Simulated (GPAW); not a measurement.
PbSe (Fmm2), treated twice.

Symmetry: Fmm2, No. 42, orthorhombic system. Conventional cell: a = 6.236 Å, b = 24.002 Å, c = 6.251 Å, α = 90.00°, β = 90.00°, γ = 90.00°. Pb has 5 Se at 2.83 to 3.21 Å nearest. Se has 5 Pb at 2.83 to 3.21 Å nearest. Farther neighbours and most contacts between anions are not listed.

```xyz
4
Lattice="0.0000 12.0008 3.1254 3.1182 0.0000 3.1254 3.1182 12.0008 0.0000" Properties=species:S:1:pos:R:3 pbc="T T T"
Pb    3.1182    4.6259    3.1129
Pb    3.1182   19.3757    3.1129
Se    3.1182   16.5472    3.0317
Se    3.1182    7.4544    3.0317
```

The cell and positions are those that the Materials Project relaxed with its own functionals (PBE, PBE+U or r2SCAN), kept fixed. This is not the form that PbSe usually takes at ambient conditions. Spin-orbit coupling is left out unless a run names it.

The first (GPAW, G0W0 on LDA, PAW, 2×2×2 mesh, 176 bands, screening to 48 eV, Godby-Needs plasmon pole) moved the gap on the mesh from 1.57 eV to 2.84 eV.

Question: What gap does the second give (GPAW, one-shot PBE0 on LDA, PAW, 2×2×2 mesh, static)?

2.93 eV, that is +0.09 eV from the first. A hybrid holds a fixed share of exchange, and no screening is computed.

The 2×2×2 mesh is coarse for this cell, which bears on the long-range parts of exchange and screening.

Measured cost of this study's runs, whether or not they are used above (GPAW, PbSe, 4 atoms, cutoff 450 eV), all on 4 MPI ranks of Intel Xeon 6975P-C (Granite Rapids), shared host:

| run | level | k-mesh | bands | screening cutoff | frequencies | wall time |
| --- | --- | --- | --- | --- | --- | --- |
| SCF | LDA | 6×6×6 | – | – | – | 94 s |
| states at fixed density | LDA | 2×2×2 | 390 | – | – | 2.7 min |
| G0W0 | LDA | 2×2×2 | 176 | 48 eV | plasmon pole | 2.2 min |
| hybrid levels | PBE0 on LDA | 2×2×2 | – | – | – | 6.7 s |

Each time is that of one step. Some steps read the files of earlier runs, which need not all be listed here.

[Paths, hosts, dates, memory and timing lines, banners, echoed tables and standing remarks are left out of the program output.]

[Logs are printed without paths, hosts, clocks, repeated set-up lines and the standing remarks that a program may print on its own settings, such as how far it seeks lower states.]

[Runs of the session that timed out or met a known fault of the program may be left out.]

[Hosts, paths, dates, database ids (printed as entryN), source tags and the programs' standing remarks are cut or masked in the printed files.]
